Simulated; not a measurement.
# RbCrO3F (P2_12_12_1): the host for defect calculations, part 2 of 3

Aim: the runs on the perfect crystal RbCrO3F (P2_12_12_1) that a defect calculation needs first.

Plane-wave PAW DFT, PBEsol; relaxation of the host's cell and atoms; PAW set soft_1 (the session's first sound run).

So far: Set-up; Host cell relaxation.

## Step 3: Dielectric tensors of the host

The response to a uniform electric field gives the electronic dielectric tensor.

This step: plane-wave PAW DFPT, PBEsol; dielectric tensors, Born charges and zone-centre modes of the host; PAW set soft_1.

eps/input.yaml reads:

```yaml
crystal:
  lattice:
    - [7.0359258803, 0.0, 0.0]
    - [0.0, 7.497824942, 0.0]
    - [0.0, 0.0, 7.840873877]
  atoms:
    - { symbol: Rb, position: [0.2716007401, 0.906387682, 0.6248784012] }
    - { symbol: Rb, position: [0.2283992599, 0.093612318, 0.1248784012] }
    - { symbol: Rb, position: [0.7716007401, 0.593612318, 0.3751215988] }
    - { symbol: Rb, position: [0.7283992599, 0.406387682, 0.8751215988] }
    - { symbol: Cr, position: [0.2377687571, 0.3949082707, 0.6170579263] }
    - { symbol: Cr, position: [0.2622312429, 0.6050917293, 0.1170579263] }
    - { symbol: Cr, position: [0.7377687571, 0.1050917293, 0.3829420737] }
    - { symbol: Cr, position: [0.7622312429, 0.8949082707, 0.8829420737] }
    - { symbol: O, position: [0.2114863793, 0.2659855132, 0.4558344828] }
    - { symbol: O, position: [0.2885136207, 0.7340144868, 0.9558344828] }
    - { symbol: O, position: [0.7114863793, 0.2340144868, 0.5441655172] }
    - { symbol: O, position: [0.7885136207, 0.7659855132, 0.0441655172] }
    - { symbol: O, position: [0.2808092293, 0.2776332529, 0.7834781783] }
    - { symbol: O, position: [0.2191907707, 0.7223667471, 0.2834781783] }
    - { symbol: O, position: [0.7808092293, 0.2223667471, 0.2165218217] }
    - { symbol: O, position: [0.7191907707, 0.7776332529, 0.7165218217] }
    - { symbol: O, position: [0.0504832226, 0.5139383384, 0.6445050241] }
    - { symbol: O, position: [0.4495167774, 0.4860616616, 0.1445050241] }
    - { symbol: O, position: [0.5504832226, 0.9860616616, 0.3554949759] }
    - { symbol: O, position: [0.9495167774, 0.0139383384, 0.8554949759] }
    - { symbol: F, position: [0.9313092935, 0.9600017696, 0.4155976179] }
    - { symbol: F, position: [0.5686907065, 0.0399982304, 0.9155976179] }
    - { symbol: F, position: [0.4313092935, 0.5399982304, 0.5844023821] }
    - { symbol: F, position: [0.0686907065, 0.4600017696, 0.0844023821] }
basis:
  ecutwfc: 420
hamiltonian:
  xc: pbesol
  pseudopotentials: { kind: paw, paw: { folder: soft_1 }, xc_functional: pbe }
kpoints:
  mp_grid: { grid: [4, 3, 3] }
scf:
  occupations: { method: fixed }
  max_iter: 100
phonons:
  method: dfpt
  dielectric: true
  rigid_motions: translations
```

The run is started by

```sh
> dft run input.yaml --threads 4 --pin off --max-ram 15073MiB --backend cpu --events-out ev --progress --plain --runs-dir out
```

Numbers of over 12 decimals in the logs are rounded to 6 here.

Log:

```text
[...]
Crystal: 24 atoms, lattice volume = 413.639 Å³
Basis set: ecut = 420 eV, 8121 PW (Γ), exchange–correlation on 96×108×108 points (8 copies of the dense FFT grid, shifted against one another)
Bands: 120, of which v1, the nominal top of the filled ones, is band 96 counted from 1 (95 counted from 0)
Symmetry: 4 space group operations
k-points: 19 of 36 (irreducible under 1 space group operation, time reversal used)
[...]
SCF iter   1: F=—  HF=-36227.571551 eV  |F-HF|=—  |Δ(HF+E_count)|=         —  Δρ=1.76e-1  dr2=1.44e2  ethr=3.10e-3  ⟨swp⟩=4.0  Hψ=6973  notcnv=0  defer=326
[...]
SCF iter  20: F=-36205.404921 eV  HF=-36205.404921 eV  |F-HF|=7.28e-12  |Δ(HF+E_count)|=  1.46e-11  Δρ=4.25e-8  dr2=8.44e-12  ethr=1.00e-12  ⟨swp⟩=14.9  Hψ=13490  notcnv=0
SCF 1 converged in 20 iterations: F = -36205.404921 eV  dr2 = 8.44e-12
[...]
NSCF: frozen V_eff on 6 k-points
[...]
DFPT response loops at q = (0, 0, 0) (fractional): preconditioner auto → Resta (q_TF=auto, 2.401 Å⁻¹)  ε∞=4.5 (no band partly filled); β = 1.00, the filter's whole step (`scf.mixing.beta` (0.50) is not read by the response loops at its default; [...]
DFPT response loops at Γ: preconditioner auto → Resta (q_TF=auto, 2.401 Å⁻¹)  ε∞=4.5 (no band partly filled); β = 1.00, the filter's whole step (`scf.mixing.beta` (0.50) is not read by the response loops at its default; [...]
── the response to a field inside a basis, on 4×4×4 k-points: an SCF that follows is theirs, and a resumed run solves both again ──
Bands: 97, of which v1, the nominal top of the filled ones, is band 96 counted from 1 (95 counted from 0)
k-points: 8 of 64 (time reversal used)
[...]
Eigensolver: Dense (8 Hₖ)
SCF iter   1: F=—  HF=-36205.000323 eV  |F-HF|=—  |Δ(HF+E_count)|=         —  Δρ=4.16e-4  dr2=2.36e-4  ethr=1.00e-1
[...]
SCF iter   7: F=-36205.000342 eV  HF=-36205.000342 eV  |F-HF|=6.29e-8  |Δ(HF+E_count)|=   6.76e-8  Δρ=2.62e-6  dr2=2.50e-8  ethr=2.23e-10
SCF 1 converged in 7 iterations: F = -36205.000342 eV  dr2 = 2.50e-8
[...]
SCF converged after 20 iterations
Free energy (F): -36205.404921 eV
[...]
Internal energy: -36205.404921 eV  (E = F + TS)
E sigma→0 (E₀):  -36205.404921 eV
Fermi energy:    2.249830 eV
[...]
--- Band table (eV; the first three rows and the last of 19) ---
[...]
[... further k-points left out ...]
--- Phonons (Γ-DFPT): 18 representative perturbations + reference (Σ response iterations 139) ---
  k mesh reduced under 1 symmetry operation, with k and −k counted as one. Each operation leaves every solved perturbation unchanged. A smaller set is not considered because the run solves the response to a homogeneous field
  ASR residual: 5.716e-5 → 0.000e0 eV/Å²; symmetrization residual: 4.059e-6 eV/Å²
  ASR residual per site (eV/Å²): 4.90e-5 4.90e-5 4.90e-5 4.90e-5 4.87e-5 4.87e-5 4.87e-5 4.87e-5 4.47e-5 4.47e-5 4.47e-5 4.47e-5 5.72e-5 5.72e-5 5.72e-5 5.72e-5 3.23e-5 3.23e-5 3.23e-5 3.23e-5 2.55e-5 2.55e-5 2.55e-5 2.55e-5
  Γ frequencies (cm⁻¹): 0.00 0.00 0.00 34.82 36.93 41.03 41.63 42.17 48.61 50.00 50.64 62.04 63.29 64.13 67.60 70.47 70.53 74.13 75.09 79.39 79.43 80.88 80.91 84.06 84.73 85.50 89.03 94.53 94.80 99.38 99.56 105.14 105.27 105.92 111.79 115.15 257.50 260.68 [...]
  ε∞ (high-frequency dielectric tensor):
        2.516391    -0.000000    -0.000000
       -0.000000     2.625808     0.000000
       -0.000000     0.000000     2.696190
  ε⁰ (static dielectric tensor: ions relaxed, cell fixed):
        6.854952     0.000000    -0.000000
        0.000000     6.666750    -0.000000
       -0.000000    -0.000000     5.654753
  ε⁰ − ε∞ (ionic part):
        4.338561     0.000000    -0.000000
        0.000000     4.040942    -0.000000
       -0.000000    -0.000000     2.958563
  softest optical mode at Γ: 34.82 cm⁻¹; the repairs (sum rule, projections) moved no ω² at Γ by more than (2.55 cm⁻¹)²
  Born effective charges Z* (e; rows j = field, columns β = displacement):
    site 0:
         1.33177   -0.08429   -0.10707
         0.04958    1.44900   -0.18282
         0.01564   -0.05441    1.36475
    site 1:
         1.33177   -0.08429    0.10707
         0.04958    1.44900    0.18282
        -0.01564    0.05441    1.36475
    site 2:
         1.33177    0.08429    0.10707
        -0.04958    1.44900   -0.18282
        -0.01564   -0.05441    1.36475
    site 3:
         1.33177    0.08429   -0.10707
        -0.04958    1.44900    0.18282
         0.01564    0.05441    1.36475
    site 4:
         2.45183   -0.10043    0.00525
        -0.15696    2.54236   -0.05402
         0.06211    0.06098    2.66860
    site 5:
         2.45183   -0.10043   -0.00525
        -0.15696    2.54236    0.05402
        -0.06211   -0.06098    2.66860
    site 6:
         2.45183    0.10043   -0.00525
         0.15696    2.54236   -0.05402
        -0.06211    0.06098    2.66860
    site 7:
         2.45183    0.10043    0.00525
         0.15696    2.54236    0.05402
         0.06211   -0.06098    2.66860
    site 8:
        -0.45643   -0.05630    0.04432
        -0.14221   -0.95748   -0.63429
        -0.05938   -0.80076   -1.55924
    site 9:
        -0.45643   -0.05630   -0.04432
        -0.14221   -0.95748    0.63429
         0.05938    0.80076   -1.55924
    site 10:
        -0.45643    0.05630   -0.04432
[...]
site 11:
[...]
site 12:
[...]
site 13:
[...]
site 14:
[...]
site 15:
[...]
site 16:
[...]
site 17:
[...]
site 18:
[...]
site 19:
[...]
site 20:
[...]
site 21:
[...]
site 22:
[...]
site 23:
[...]
Z* charge neutrality: 1.735e-2 e pre-enforcement
  solved inside a basis spanned on kpoints, on 4×4×4 k-points, taken by the longest dipole's decay: ε∞ is read to err by 8.8e-3, Z* by 8.6e-2 e (field_mesh: kpoints solves on kpoints); Z* is corrected for what the basis lacks
  optical modes at Γ without the LO–TO term, one row a degenerate level:
      ω (cm⁻¹)  modes    IR ((D/Å)²/amu)
[...]
and 49 stable rows of less than 1 % of the strongest line; every row is in the event stream and, under method: dfpt, the table optical_modes.tsv
  optical modes at Γ + LO–TO along q̂ = [1.0000, 0.0000, 0.0000]:
      ω (cm⁻¹)  modes    IR ((D/Å)²/amu)
[...]
optical modes at Γ + LO–TO along q̂ = [0.0000, 1.0000, 0.0000]:
      ω (cm⁻¹)  modes    IR ((D/Å)²/amu)
[...]
optical modes at Γ + LO–TO along q̂ = [0.0000, 0.0000, 1.0000]:
      ω (cm⁻¹)  modes    IR ((D/Å)²/amu)
[...]
118.48      1             2.6156
        266.29      1             0.6056
        353.62      1             0.8795
        677.47      1            14.1393
        678.48      1             8.6207
        965.65      1            10.7969
        968.35      1             1.1105
        991.32      1            27.8885
        999.62      1             2.5450
       1008.91      1             9.6802
       1009.06      1             4.3214
       1034.38      1            47.5985
[...]
```

Elapsed: 28 min, on 4 threads of Arm Neoverse V2, shared host; peak memory 7.8 GiB.

Electronic dielectric tensor:

```
2.52 0.00 0.00
0.00 2.63 0.00
0.00 0.00 2.70
```

Static dielectric tensor:

```
6.86 0.00 0.00
0.00 6.67 0.00
0.00 0.00 5.65
```

The principal values of the electronic dielectric tensor are 2.52, 2.63 and 2.70. The principal values of the static dielectric tensor are 5.65, 6.67 and 6.86.

## Step 4: Primitive cell on a dense mesh

A dense mesh gives the host's converged energy, against which the supercell's sampling is tested.

This step: plane-wave PAW DFT, PBEsol; single point of the host's primitive cell on a dense mesh; PAW set soft_1.

dense/input.yaml, as its differences from eps/input.yaml of step 3:

```diff
@@ -32,2 +32,3 @@
   ecutwfc: 420
+  xc_grid: 2
 hamiltonian:
@@ -36,9 +37,5 @@
 kpoints:
-  mp_grid: { grid: [4, 3, 3] }
+  mp_grid: { grid: [4, 4, 4] }
 scf:
-  occupations: { method: fixed }
-  max_iter: 100
-phonons:
-  method: dfpt
-  dielectric: true
-  rigid_motions: translations
+  occupations: { method: fermi_dirac, width: 0.01 }
+  max_iter: 80
```

Log:

```text
[...]
Crystal: 24 atoms, lattice volume = 413.639 Å³
Basis set: ecut = 420 eV, 8121 PW (Γ), exchange–correlation on 96×108×108 points (8 copies of the dense FFT grid, shifted against one another)
Bands: 120, of which v1, the nominal top of the filled ones, is band 96 counted from 1 (95 counted from 0)
Symmetry: 4 space group operations
[...]
k-points: 27 of 64 (time reversal used)
[...]
SCF iter   1: F=—  HF=-36227.570579 eV  |F-HF|=—  |Δ(HF+E_count)|=         —  Δρ=1.76e-1  dr2=1.44e2  ethr=3.10e-3  ⟨swp⟩=5.7  Hψ=11540  notcnv=0  defer=42
[...]
SCF iter   3: F=—  HF=-36207.516445 eV  |F-HF|=—  |Δ(HF+E_count)|=    8.79e0  Δρ=5.30e-2  dr2=1.19e1  ethr=3.10e-3  ⟨swp⟩=3.5  Hψ=6394  notcnv=0  defer=297
automatic band count: iteration 3 solves 119 bands in place of 120: the levels show a gap, and the empty bands left out lie too high to hold charge; the band table lists the bands solved (type scf.n_extra_bands for more)
SCF iter   4: F=—  HF=-36207.682325 eV  |F-HF|=—  |Δ(HF+E_count)|=   1.66e-1  Δρ=6.85e-2  dr2=2.01e1  ethr=3.10e-3  ⟨swp⟩=3.0  Hψ=6625  notcnv=0  defer=143
[...]
SCF iter  15: F=-36205.404901 eV  HF=-36205.404901 eV  |F-HF|=9.36e-9  |Δ(HF+E_count)|=   2.88e-8  Δρ=4.19e-6  dr2=1.03e-7  ethr=2.15e-10  ⟨swp⟩=2.8  Hψ=5833  notcnv=0
SCF 1 converged in 15 iterations: F = -36205.404901 eV  dr2 = 1.03e-7
[...]
SCF converged after 15 iterations
Free energy (F): -36205.404901 eV
[...]
Internal energy: -36205.404901 eV  (E = F + TS)
E sigma→0 (E₀):  -36205.404901 eV
Fermi energy:    3.724186 eV
[...]
```

Wall time 38 s (4 threads); peak memory 1.8 GiB.

## Step 5: Self-consistent run

This step: plane-wave PAW DFT, PBEsol; single point of the defect-free supercell, a test of its k-points; PAW set soft_1.

pristine.sampling/input.yaml reads:

```yaml
crystal:
  lattice:
    - [7.0359258803, 0.0, 0.0]
    - [0.0, 7.497824942, 0.0]
    - [0.0, 0.0, 7.840873877]
  atoms:
    - { symbol: Rb, position: [0.2716007401, 0.906387682, 0.6248784012] }
    - { symbol: Rb, position: [0.2283992599, 0.093612318, 0.1248784012] }
    - { symbol: Rb, position: [0.7716007401, 0.593612318, 0.3751215988] }
    - { symbol: Rb, position: [0.7283992599, 0.406387682, 0.8751215988] }
    - { symbol: Cr, position: [0.2377687571, 0.3949082707, 0.6170579263] }
    - { symbol: Cr, position: [0.2622312429, 0.6050917293, 0.1170579263] }
    - { symbol: Cr, position: [0.7377687571, 0.1050917293, 0.3829420737] }
    - { symbol: Cr, position: [0.7622312429, 0.8949082707, 0.8829420737] }
    - { symbol: O, position: [0.2114863793, 0.2659855132, 0.4558344828] }
    - { symbol: O, position: [0.2885136207, 0.7340144868, 0.9558344828] }
    - { symbol: O, position: [0.7114863793, 0.2340144868, 0.5441655172] }
    - { symbol: O, position: [0.7885136207, 0.7659855132, 0.0441655172] }
    - { symbol: O, position: [0.2808092293, 0.2776332529, 0.7834781783] }
    - { symbol: O, position: [0.2191907707, 0.7223667471, 0.2834781783] }
    - { symbol: O, position: [0.7808092293, 0.2223667471, 0.2165218217] }
    - { symbol: O, position: [0.7191907707, 0.7776332529, 0.7165218217] }
    - { symbol: O, position: [0.0504832226, 0.5139383384, 0.6445050241] }
    - { symbol: O, position: [0.4495167774, 0.4860616616, 0.1445050241] }
    - { symbol: O, position: [0.5504832226, 0.9860616616, 0.3554949759] }
    - { symbol: O, position: [0.9495167774, 0.0139383384, 0.8554949759] }
    - { symbol: F, position: [0.9313092935, 0.9600017696, 0.4155976179] }
    - { symbol: F, position: [0.5686907065, 0.0399982304, 0.9155976179] }
    - { symbol: F, position: [0.4313092935, 0.5399982304, 0.5844023821] }
    - { symbol: F, position: [0.0686907065, 0.4600017696, 0.0844023821] }
basis:
  ecutwfc: 420
  xc_grid: 2
hamiltonian:
  xc: pbesol
  pseudopotentials: { kind: paw, paw: { folder: soft_1 }, xc_functional: pbe }
kpoints:
  mp_grid: { grid: [1, 1, 1], shift: [0.25, 0.25, 0.25] }
scf:
  occupations: { method: fermi_dirac, width: 0.01 }
  max_iter: 80
```

Log:

```text
[...]
Crystal: 24 atoms, lattice volume = 413.639 Å³
Basis set: ecut = 420 eV, 8121 PW (Γ), exchange–correlation on 96×108×108 points (8 copies of the dense FFT grid, shifted against one another)
Bands: 120, of which v1, the nominal top of the filled ones, is band 96 counted from 1 (95 counted from 0)
Symmetry: 1 space group operations
k-points: 1
[...]
SCF iter   1: F=—  HF=-36227.572625 eV  |F-HF|=—  |Δ(HF+E_count)|=         —  Δρ=1.76e-1  dr2=1.44e2  ethr=3.10e-3  ⟨swp⟩=5.0  Hψ=401  notcnv=0  defer=3
[...]
SCF iter  16: F=-36205.405562 eV  HF=-36205.405562 eV  |F-HF|=1.08e-7  |Δ(HF+E_count)|=   9.24e-7  Δρ=8.32e-6  dr2=2.88e-7  ethr=2.15e-10  ⟨swp⟩=3.0  Hψ=216  notcnv=0
SCF 1 converged in 16 iterations: F = -36205.405562 eV  dr2 = 2.88e-7
[...]
SCF converged after 16 iterations
Free energy (F): -36205.405562 eV
[...]
Internal energy: -36205.405562 eV  (E = F + TS)
E sigma→0 (E₀):  -36205.405562 eV
Fermi energy:    3.732205 eV
[...]
```

It took 3 s on 4 threads; peak memory 0.59 GiB.

This step gave:

| Quantity | Value |
| --- | --- |
| energy over dense mesh | -2.76e-5 eV/atom |

(Continued in part 3 of 3.)

[Logs are printed without paths, hosts, clocks, repeated set-up lines and the standing remarks that a program may print on its own settings, such as how far it seeks lower states.]

[Hosts, paths, dates, database ids (printed as entryN), source tags and the programs' standing remarks are cut or masked in the printed files.]

[Runs of the host that timed out are not shown.]

[For some hosts the program warned that the k-mesh of the response run may be too coarse for force constants and the static dielectric constant; such warnings are not always shown.]
